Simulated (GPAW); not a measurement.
# How BeSe absorbs and reflects light

Aim: the dielectric function of BeSe, and the optical constants that follow from it. The cell comes from an older database entry, whose edges can differ from later determinations, mostly by under a per cent.

Main program and level: GPAW 26.7.0; DFT, PBE, plane-wave PAW (GPAW data sets), scalar-relativistic, RPA, optical limit.

The database entry behind the starting cell differs from later determinations by our own check (about 1.3 % short), so it need not match the best structure at ambient conditions.

### Step 1. Set-up

Symmetry: F-43m, No. 216, cubic system. The conventional cell has a = 5.070 Å, b = 5.070 Å, c = 5.070 Å, α = 90.00°, β = 90.00°, γ = 90.00°. Se has 4 Be at 2.20 Å nearest. Nearest to Be lie 4 Se at 2.20 Å. Farther neighbours and most contacts between anions are not listed.

As a file:

```xyz
2
Lattice="0.0000 2.5350 2.5350 2.5350 0.0000 2.5350 2.5350 2.5350 0.0000" Properties=species:S:1:pos:R:3 pbc="T T T"
Se    3.8025    3.8025    3.8025
Be    0.0000    0.0000    0.0000
```

### Step 2. Bands for the response

At the fixed density, many empty bands are solved on the mesh of the response, since the spectrum sums over them.

This step: DFT, PBE, plane-wave PAW (GPAW data sets), scalar-relativistic, bands at fixed density (GPAW 26.7.0).

Contents of nscf.py:

```python
from ase.dft.bandgap import bandgap
from gpaw import GPAW, FermiDirac

calc = GPAW('gs.gpw').fixed_density(kpts={'size': (12, 12, 12), 'gamma': True}, nbands=36, convergence={'bands': 30},
                                    occupations=FermiDirac(0.001), txt='nscf.txt')
print('gap (eV)', bandgap(calc, output=None)[0])
print('direct gap (eV)', bandgap(calc, direct=True, output=None)[0])
print('top band over the Fermi level (eV)', min(calc.get_eigenvalues(kpt=k)[29] for k in range(len(calc.get_ibz_k_points()))) - calc.get_fermi_level())
calc.write('full.gpw', mode='all')
```

On the command line:

```
$ OMP_NUM_THREADS=1 python nscf.py
```

Numbers of over 12 decimals in the logs are rounded to 6 here.

What it wrote:

```text
Diagonalizing LCAO Hamiltonian
Converting LCAO to pw mode
convergence criteria:
- Maximum integral of absolute [eigenst]ate change: 4e-08 eV^2 / valence electron
maximum number of iterations: 150

SCF iterations
|iter     |      energy | eigst |  dens |
|iter:   1||             | +3.74 |       |
|iter:   2||             | +2.19 |       |
|iter:   3||             | +0.43 |       |
|iter:   4||             | -0.71 |       |
|iter:   5||             | -1.95 |       |
|iter:   6||             | -2.95 |       |
|iter:   7||             | -3.97 |       |
|iter:   8||             | -4.60 |       |
|iter:   9||             | -5.22 |       |
|iter:  10||             | -5.79 |       |
|iter:  11||             | -6.42 |       |
|iter:  12||             | -7.00 |       |
|iter:  13||             | -7.49c|       |
SCF steps: 13
  __  _  _
 | _ |_)|_||  |
 |__||  | ||/\| - 26.7.0

Versions:
  Python: 3.12.14
  ASE:    3.29.0
  Numpy:  2.5.5
  Scipy:  1.18.1
  Libxc:  7.0.0

Input parameters:
  mode=PW(ecut=500.0),
  convergence={'bands': 30},
  gpts=array([20, 20, 20]),
  kpts=MonkhorstPack(size=(12, 12, 12), gamma=True),
  maxiter=150,
  nbands=36,
  occupations=Occupations(name='fermi-dirac', width=0.001, fixmagmom=False),
  parallel={},
  xc=XC(name='PBE')

--- standard output ---
gap (eV) 2.527012
direct gap (eV) 4.700189
top band over the Fermi level (eV) 39.077479
```

Wall time 40 s (1 thread of Arm Neoverse V1, shared host); peak memory 0.18 GiB.

Read-outs, printed or worked out from the files:

- gap on the k-mesh: 2.527 eV
- direct gap on the mesh: 4.700 eV

### Step 3. Dielectric function, RPA

Local fields let the induced charge screen the field inside the cell, which as a rule lowers ε, most along directions where the density is uneven.

This step: DFT, PBE, plane-wave PAW (GPAW data sets), scalar-relativistic, RPA, optical limit (GPAW 26.7.0).

Contents of df.py:

```python
from gpaw.response.df import DielectricFunction

df = DielectricFunction('full.gpw', frequencies={'type': 'nonlinear', 'domega0': 0.03, 'omega2': 8},
                        ecut=50,
                        eta=0.15,
                        nbands=30,
                        txt='df.txt')
for direction in ['x']:
    df.get_dielectric_function(xc='RPA', direction=direction, filename=f'df_{direction}.csv')
```

On the command line:

```
$ OMP_NUM_THREADS=1 python df.py
```

What it wrote:

```text
Using integrator: PointIntegrator
NonLinearFrequencyDescriptor(from 0.000 to 60.499 eV, 489 points)
Nonperiodic BCs:  [False False False]
Using integrator: PointIntegrator
NonLinearFrequencyDescriptor(from 0.000 to 60.499 eV, 489 points)
Nonperiodic BCs:  [False False False]

Calculating chi0 body with:
    Ground state adapter containing:
    Number of spins: 1
    Number of kpoints: 1728
    Number of irreducible kpoints: 72
    Number of completely occupied states: 4
    Number of partially occupied states: 4

    Linear response parametrization:
    q_c: [0.0, 0.0, 0.0]
    Number of frequency points: 489
    Planewave cutoff: 50.0
    Number of bands: 30
    Number of planewaves: 27
    Broadening (eta): 0.15

Integrating chi0 body.

Symmetries of q_c:
    Direct symmetries (Uq -> q): 24
    Indirect symmetries (TUq -> q): 24
In total 48 allowed symmetries.

72 groups of equivalent kpoints. 95.833333% reduction.

Integral kind: spectral function

Calculating chi0 optical extensions with:
    Ground state adapter containing:
    Number of spins: 1
    Number of kpoints: 1728
    Number of irreducible kpoints: 72
    Number of completely occupied states: 4
    Number of partially occupied states: 4

    Linear response parametrization:
    Number of frequency points: 489
    Planewave cutoff: 50.0
    Number of bands: 30
    Number of planewaves: 27
    Broadening (eta): 0.15
Integrating chi0 head and wings.

Symmetries of q_c:
    Direct symmetries (Uq -> q): 24
    Indirect symmetries (TUq -> q): 24
In total 48 allowed symmetries.

72 groups of equivalent kpoints. 95.833333% reduction.

Integral kind: spectral function wings
```

It took 4.5 s on 1 thread; peak memory 0.19 GiB.

Numbers from this step:

```
electronic dielectric constant ε∞, mean over x, y and z (by symmetry where fewer were run) : 5.671
main peak of Im epsilon, first axis                                                        : 6.296 eV
```

Values under the direct gap are tails of Lorentzian lines. Im ε, E ∥ x against photon energy; read off at these points:

photon energy (eV), Im ε, E ∥ x and a bar:
```
     0.00        0.0 
     0.50        0.0 
     1.00        0.0 
     1.50        0.0 
     2.00        0.1 
     2.50        0.1 
     3.00        0.2 
     3.50        0.2 
     4.00        0.4 #
     4.50        0.9 ##
     5.00        3.6 ######
     5.50        7.9 ##############
     6.00       13.8 #########################
     6.28       16.7 ##############################
     6.50       13.4 ########################
     7.00       12.9 #######################
     7.50        8.2 ###############
     8.00        6.4 ############
     8.50        5.1 #########
     9.00        5.3 ##########
     9.50        4.5 ########
    10.00        2.3 ####
    10.50        1.7 ###
    11.00        2.6 #####
    11.50        2.2 ####
    12.00        1.7 ###
    12.50        1.3 ##
    13.00        1.5 ###
    13.50        1.2 ##
```

Table of Re ε, E ∥ x by photon energy:

| photon energy (eV) | Re ε, E ∥ x |
| --- | --- |
| 0.0 | 5.67 |
| 0.5 | 5.70 |
| 1.0 | 5.77 |
| 1.5 | 5.91 |
| 2.0 | 6.11 |
| 2.5 | 6.40 |
| 3.0 | 6.82 |
| 3.5 | 7.44 |
| 4.0 | 8.40 |
| 4.5 | 10.2 |
| 5.0 | 12.4 |
| 5.5 | 12.7 |
| 6.0 | 10.9 |
| 6.5 | 1.24 |
| 7.0 | 0.633 |
| 7.5 | -2.93 |
| 8.0 | -3.52 |
| 8.5 | -1.90 |
| 9.0 | -1.95 |
| 9.5 | -3.25 |
| 10.0 | -2.82 |
| 10.5 | -1.53 |
| 11.0 | -1.09 |
| 11.5 | -1.14 |
| 12.0 | -1.58 |
| 12.5 | -0.926 |
| 13.0 | -0.919 |
| 13.5 | -0.956 |

The refractive index n and extinction k by photon energy:

| photon energy (eV) | n | k |
| --- | --- | --- |
| 0.0 | 2.38 | 0 |
| 0.5 | 2.39 | 0.00314 |
| 1.0 | 2.40 | 0.00648 |
| 1.5 | 2.43 | 0.0103 |
| 2.0 | 2.47 | 0.0148 |
| 2.5 | 2.53 | 0.0207 |
| 3.0 | 2.61 | 0.0289 |
| 3.5 | 2.73 | 0.0417 |
| 4.0 | 2.90 | 0.0654 |
| 4.5 | 3.19 | 0.135 |
| 5.0 | 3.56 | 0.504 |
| 5.5 | 3.72 | 1.07 |
| 6.0 | 3.77 | 1.83 |
| 6.5 | 2.71 | 2.47 |
| 7.0 | 2.61 | 2.48 |
| 7.5 | 1.70 | 2.41 |
| 8.0 | 1.38 | 2.33 |
| 8.5 | 1.33 | 1.92 |
| 9.0 | 1.36 | 1.95 |
| 9.5 | 1.08 | 2.10 |
| 10.0 | 0.645 | 1.80 |
| 10.5 | 0.605 | 1.38 |
| 11.0 | 0.927 | 1.40 |
| 11.5 | 0.816 | 1.34 |
| 12.0 | 0.601 | 1.39 |
| 12.5 | 0.579 | 1.12 |
| 13.0 | 0.649 | 1.16 |
| 13.5 | 0.525 | 1.11 |

The reflectivity at normal incidence, E ∥ x has structure finer than the step of the table below, so its rows give means over 0.5 eV, whole bins alone (the curve runs from 0 to 14.0 eV). Peaks (eV: height): 6.39: 47.4, 7.32: 51.7, 9.89: 57.8, 12.02: 46.7.

Table of reflectivity at normal incidence, E ∥ x by photon energy; means over each step:

photon energy (eV), reflectivity at normal incidence, E ∥ x (%) and a bar from the least value:
```
      0.5       16.8 
      1.0       17.0 
      1.5       17.4 
      2.0       18.0 #
      2.5       18.8 ##
      3.0       19.9 ##
      3.5       21.5 ####
      4.0       23.8 #####
      4.5       27.5 ########
      5.0       32.4 ############
      5.5       36.5 ###############
      6.0       42.2 ###################
      6.5       45.0 ######################
      7.0       45.8 ######################
      7.5       48.7 ########################
      8.0       48.7 ########################
      8.5       41.2 ###################
      9.0       42.0 ###################
      9.5       50.7 ##########################
     10.0       56.1 ##############################
     10.5       44.5 #####################
     11.0       35.0 ##############
     11.5       38.6 #################
     12.0       45.4 ######################
     12.5       39.9 ##################
     13.0       36.9 ###############
     13.5       40.7 ##################
```

Values under the direct gap are tails of Lorentzian lines. The Im ε, E ∥ x by photon energy; read off at these points:

| photon energy (eV) | without local fields | with local fields |
| --- | --- | --- |
| 0.00 | 0 | 0 |
| 0.50 | 0.0184 | 0.0150 |
| 1.00 | 0.0383 | 0.0311 |
| 1.50 | 0.0614 | 0.0499 |
| 2.00 | 0.0904 | 0.0733 |
| 2.50 | 0.130 | 0.105 |
| 3.00 | 0.188 | 0.151 |
| 3.50 | 0.284 | 0.228 |
| 4.00 | 0.476 | 0.379 |
| 4.50 | 1.07 | 0.862 |
| 5.00 | 4.54 | 3.59 |
| 5.50 | 10.5 | 7.92 |
| 6.00 | 18.6 | 13.8 |
| 6.23 | 20.8 | 16.4 |
| 6.28 | 20.7 | 16.7 |
| 6.50 | 15.9 | 13.4 |
| 7.00 | 15.9 | 12.9 |
| 7.50 | 9.18 | 8.23 |
| 8.00 | 6.71 | 6.44 |
| 8.50 | 5.79 | 5.11 |
| 9.00 | 5.44 | 5.29 |
| 9.50 | 3.95 | 4.52 |
| 10.00 | 2.05 | 2.32 |
| 10.50 | 1.75 | 1.66 |
| 11.00 | 2.62 | 2.59 |
| 11.50 | 2.17 | 2.19 |
| 12.00 | 1.42 | 1.68 |
| 12.50 | 1.29 | 1.30 |
| 13.00 | 1.37 | 1.50 |
| 13.50 | 1.000 | 1.17 |

From ε follow the optical constants at some laser and lamp lines:

| wavelength (nm) | n | k | R (%) | 1/α |
| --- | --- | --- | --- | --- |
| 1550 | 2.39 | 0.005 | 16.9 | 24 µm |
| 1064 | 2.41 | 0.008 | 17.1 | 11 µm |
| 800 | 2.43 | 0.011 | 17.4 | 6.0 µm |
| 633 | 2.47 | 0.014 | 17.9 | 3.5 µm |
| 450 | 2.57 | 0.025 | 19.3 | 1.5 µm |
| 308 | 2.91 | 0.067 | 23.9 | 365 nm |
| 193 | 2.90 | 2.580 | 47.0 | 6.0 nm |

Below the direct gap, k and the depth come from the tails of the Lorentzian lines, not from transitions.

Rows near the edge hang on the gap, which this functional as a rule makes too small, and phonon-assisted absorption is left out.

### Step 4. Outcome

| Quantity | Value |
| --- | --- |
| electronic dielectric constant ε∞, mean over x, y and z (by symmetry where fewer were run) (RPA) | 5.67 |
| main peak of Im epsilon, first axis | 6.30 eV |

**Reading.** At this level (PBE, RPA) BeSe has ε∞ = 5.67 and n = 2.39 at 1550 nm, and Im ε peaks at 6.3 eV. On the mesh the gap is 2.53 eV and the least direct gap 4.70 eV, so on this mesh the band edges lie at different points. Local fields change the static value along x from 6.44 to 5.67 (-12 %). Distinct maxima of Im ε, read by a parabola through the highest points, lie at 6.30 eV (17), 7.06 eV (13) and 11.02 eV (2.6). Excitons and phonon-assisted transitions are missing; PBE gaps are as a rule too small, which pulls the onset down and ε∞ up. The sum runs over mesh points, so small or evenly spaced maxima can still be ripples of the mesh.

[Machine, clock and banner lines and Python warnings are left out of the logs.]

[Logs are printed without paths, hosts, clocks, repeated set-up lines and the standing remarks that a program may print on its own settings, such as how far it seeks lower states.]

[Hosts, paths, dates, database ids (printed as entryN), source tags and the programs' standing remarks are cut or masked in the printed files.]
